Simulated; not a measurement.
**SrTiO3 (I4/mcm): G0W0 on DFT+U starts**

Wanted: the sensitivity of G0W0 for SrTiO3 (I4/mcm) to the U on Ti d.

Main program and level: unnamed code; G0W0 on a series of starts, plane waves, PAW.

Report form: the programs' logs are mostly left out.

### 1. Starting point

Symmetry: I4/mcm, No. 140, tetragonal system. The conventional cell has a = 5.511 Å, b = 5.511 Å, c = 7.796 Å, α = 90.00°, β = 90.00°, γ = 90.00°. Nearest to Sr lie 12 O at 2.73 to 2.78 Å. Nearest to Ti lie 6 O at 1.95 Å. O has 2 Ti at 1.95 Å and 4 Sr at 2.76 Å nearest. O has 2 Ti at 1.95 Å and 4 Sr at 2.73 to 2.78 Å nearest. Farther neighbours and most contacts between anions are not listed.

As a file:

```cif
data_structure
_symmetry_space_group_name_H-M 'I4/mcm'
_symmetry_Int_Tables_number 140
_cell_length_a 5.5110
_cell_length_b 5.5110
_cell_length_c 7.7960
_cell_angle_alpha 90.000
_cell_angle_beta 90.000
_cell_angle_gamma 90.000
_cell_volume 236.77
loop_
_atom_site_label
_atom_site_type_symbol
_atom_site_symmetry_multiplicity
_atom_site_Wyckoff_symbol
_atom_site_fract_x
_atom_site_fract_y
_atom_site_fract_z
_atom_site_occupancy
Sr1 Sr 4 b 0.00000 0.50000 0.25000 1
Ti1 Ti 4 c 0.00000 0.00000 0.00000 1
O1 O 4 a 0.00000 0.00000 0.25000 1
O2 O 8 h 0.24510 0.74510 0.00000 1
```

The cell and positions come from the Crystallography Open Database and are kept as given unless a step says otherwise.

### 2. Start PBE

Now the one-shot GW correction: screening in the RPA, then the self-energy of the levels asked for. This step takes PAW set soft_1 files.

This step: G0W0 on PBE, plane waves, PAW; PAW set soft_1.

input.yaml

```yaml
crystal:
  lattice:
    - [-2.7555, 2.7555, 3.898]
    - [2.7555, -2.7555, 3.898]
    - [2.7555, 2.7555, -3.898]
  atoms:
    - { symbol: Sr, position: [0.75, 0.25, 0.5] }
    - { symbol: Sr, position: [0.25, 0.75, 0.5] }
    - { symbol: Ti, position: [0.0, 0.0, 0.0] }
    - { symbol: Ti, position: [0.5, 0.5, 0.0] }
    - { symbol: O, position: [0.25, 0.25, 0.0] }
    - { symbol: O, position: [0.75, 0.75, 0.0] }
    - { symbol: O, position: [0.7451, 0.2451, 0.9902] }
    - { symbol: O, position: [0.2451, 0.2549, 0.5] }
    - { symbol: O, position: [0.2549, 0.7549, 0.0098] }
    - { symbol: O, position: [0.7549, 0.7451, 0.5] }
kpoints:
  mp_grid: { grid: [4, 4, 4] }
hamiltonian:
  xc: pbe
  pseudopotentials: { kind: paw, paw: { folder: soft_1 } }
scf:
  occupations: { method: fixed }
gw:
  n_empty_bands: 493
  ecut_chi: 150.0
  qp_bands: [v3, c3]
  qp_kpoints: band_edges
  screening: { model: contour_deformation }
```

Run with:

```
dft run input.yaml --threads 2 --pin off --max-ram 73728MiB --backend cuda --events-out ev --progress --plain --runs-dir out --devices 1 --max-vram 13GiB
```

It took 28 s on 1 × NVIDIA H100 80GB HBM3 (shared by 6 runs) with 2 threads of AMD EPYC 7R13 (Zen 3), shared host; peak memory 2 GiB; 42 s of CPU time.

This step gave:

| Item | Value |
| --- | --- |
| bands summed | 533 |
| RPA ε∞ on this mesh (eigenvalues) | 6.139, 6.139, 6.139 |
| plane waves in the screening matrix | 531 |
| q-points in the mesh | 64 |
| G0W0 gap on the mesh | 3.459 eV |
| k of the valence top | 0, 0, 0 |
| k of the conduction bottom | 0, 0, 0 |
| starting gap on the mesh | 1.906 eV |
| Z at the valence top | 0.7192 |
| Z at the conduction bottom | 0.7405 |
| least direct G0W0 gap on the computed points | 3.459 eV |

The gap on the mesh goes from 1.91 eV to 3.46 eV, a correction of +1.55 eV. Between the two edge states, bare exchange in place of the xc potential would open the gap by 12.69 eV, and correlation takes back 11.14 eV.

### 3. Start PBE+U(Ti-d,2)

A Hubbard term shifts the chosen shell in the start, and with it the screening and the orbitals.

This step: G0W0 on PBE+U, plane waves, PAW; PAW set soft_1.

input.yaml: that of step 2 with these lines changed.

```diff
@@ -20,2 +20,5 @@
   xc: pbe
+  hubbard:
+    projectors: ortho-atomic
+    sites: [{ species: Ti, l: d, u_eff: 2.0 }]
   pseudopotentials: { kind: paw, paw: { folder: soft_1 } }
```

It took 31 s on 1 × NVIDIA H100 80GB HBM3 (shared by 6 runs) with 2 threads; peak memory 2 GiB; 42 s of CPU time.

This step gave:

```yaml
bands_summed: 533
rpa_eps_infinity_on_this_mesh_eigenvalues: 5.770, 5.770, 5.770
plane_waves_in_the_screening_matrix: 531
q_points_in_the_mesh: 64
g0w0_gap_on_the_mesh: 3.350 eV
k_of_the_valence_top: 0, 0, 0
k_of_the_conduction_bottom: 0, 0, 0
starting_gap_on_the_mesh: 2.133 eV
z_at_the_valence_top: 0.7252
z_at_the_conduction_bottom: 0.7413
least_direct_g0w0_gap_on_the_computed_points: 3.350 eV
```

Against the run with 4×4×4 mesh, 493 empty bands, screening to 150 eV, PAW set soft_1 files on PBE, the gap moves by −0.11 eV, while the start moved by +0.23 eV.

### 4. Start PBE+U(Ti-d,5)

input.yaml: that of step 3 with these lines changed.

```diff
@@ -22,3 +22,3 @@
     projectors: ortho-atomic
-    sites: [{ species: Ti, l: d, u_eff: 2.0 }]
+    sites: [{ species: Ti, l: d, u_eff: 5.0 }]
   pseudopotentials: { kind: paw, paw: { folder: soft_1 } }
```

The job ended after 27 s (1 × NVIDIA H100 80GB HBM3 (shared by 6 runs) with 2 threads; peak memory 1.9 GiB; 31 s of CPU time).

Numbers from this step:

```
bands summed                                 : 533
RPA ε∞ on this mesh (eigenvalues)            : 5.296, 5.296, 5.296
plane waves in the screening matrix          : 531
G0W0 gap on the mesh                         : 3.185 eV
k of the valence top                         : 0, 0, 0
k of the conduction bottom                   : 0, 0, 0
starting gap on the mesh                     : 2.546 eV
least direct G0W0 gap on the computed points : 3.185 eV
```

Against the run with 4×4×4 mesh, 493 empty bands, screening to 150 eV, PAW set soft_1 files on PBE+U(Ti-d,2), the gap moves by −0.16 eV, while the start moved by +0.41 eV.

### 5. Start PBE+U(Ti-d,6)

input.yaml: that of step 4 with these lines changed.

```diff
@@ -22,3 +22,3 @@
     projectors: ortho-atomic
-    sites: [{ species: Ti, l: d, u_eff: 5.0 }]
+    sites: [{ species: Ti, l: d, u_eff: 6.0 }]
   pseudopotentials: { kind: paw, paw: { folder: soft_1 } }
```

The job ended after 23 s (1 × NVIDIA H100 80GB HBM3 (shared by 6 runs) with 2 threads; peak memory 1.9 GiB; 29 s of CPU time).

This step gave:

| Item | Value |
| --- | --- |
| bands summed | 533 |
| RPA ε∞ on this mesh (eigenvalues) | 5.158, 5.158, 5.158 |
| plane waves in the screening matrix | 531 |
| G0W0 gap on the mesh | 3.132 eV |
| k of the valence top | 0, 0, 0 |
| k of the conduction bottom | 0, 0, 0 |
| starting gap on the mesh | 2.708 eV |
| least direct G0W0 gap on the computed points | 3.132 eV |

Against the run with 4×4×4 mesh, 493 empty bands, screening to 150 eV, PAW set soft_1 files on PBE+U(Ti-d,5), the gap moves by −0.05 eV, while the start moved by +0.16 eV.

### 6. The series

All with 4×4×4 mesh, 493 empty bands, screening to 150 eV, PAW set soft_1 files. Times are wall times on 1 × NVIDIA H100 80GB HBM3 (shared by 6 runs) with 2 threads of AMD EPYC 7R13 (Zen 3), shared host, good to a factor of about two.

```
U on Ti d (eV)  starting gap (eV)  G0W0 gap (eV)  shift (eV)  mean RPA ε∞  time
             0               1.91           3.46       +1.55         6.14  28 s
             2               2.13           3.35       +1.22         5.77  31 s
             5               2.55           3.19       +0.64         5.30  27 s
             6               2.71           3.13       +0.42         5.16  23 s
```

### 7. Summary of results

| Item | Value |
| --- | --- |
| PBE | start 1.91 eV, G0W0 3.46 eV |
| PBE+U(Ti-d,2) | start 2.13 eV, G0W0 3.35 eV |
| PBE+U(Ti-d,5) | start 2.55 eV, G0W0 3.19 eV |
| PBE+U(Ti-d,6) | start 2.71 eV, G0W0 3.13 eV |
| known limits | not at the basis limit; no spin-orbit coupling |

From 0 to 6 eV the starting gap changes by +0.80 eV and the G0W0 gap by −0.33 eV, while the mean ε∞ goes from 6.14 to 5.16. The correction stays positive over the whole series, so no start here reproduces itself. Bands and cutoff are finite, so the gap is not at the basis limit. The miss can reach some tenths of an eV and take either sign; the mesh is an error of its own. The many-body steps are scalar-relativistic: spin-orbit coupling is not in them.

[Paths, hosts, dates, memory and timing lines, banners, echoed tables and standing remarks are left out of the program output.]

[Logs are printed without paths, hosts, clocks, repeated set-up lines and the standing remarks that a program may print on its own settings, such as how far it seeks lower states.]

[Runs of the session that timed out or met a known fault of the program may be left out.]

[Cells called generated may have been cut or substituted from an entry of the Crystallography Open Database or the Materials Project.]

[Hosts, paths, dates, database ids (printed as entryN), source tags and the programs' standing remarks are cut or masked in the printed files.]
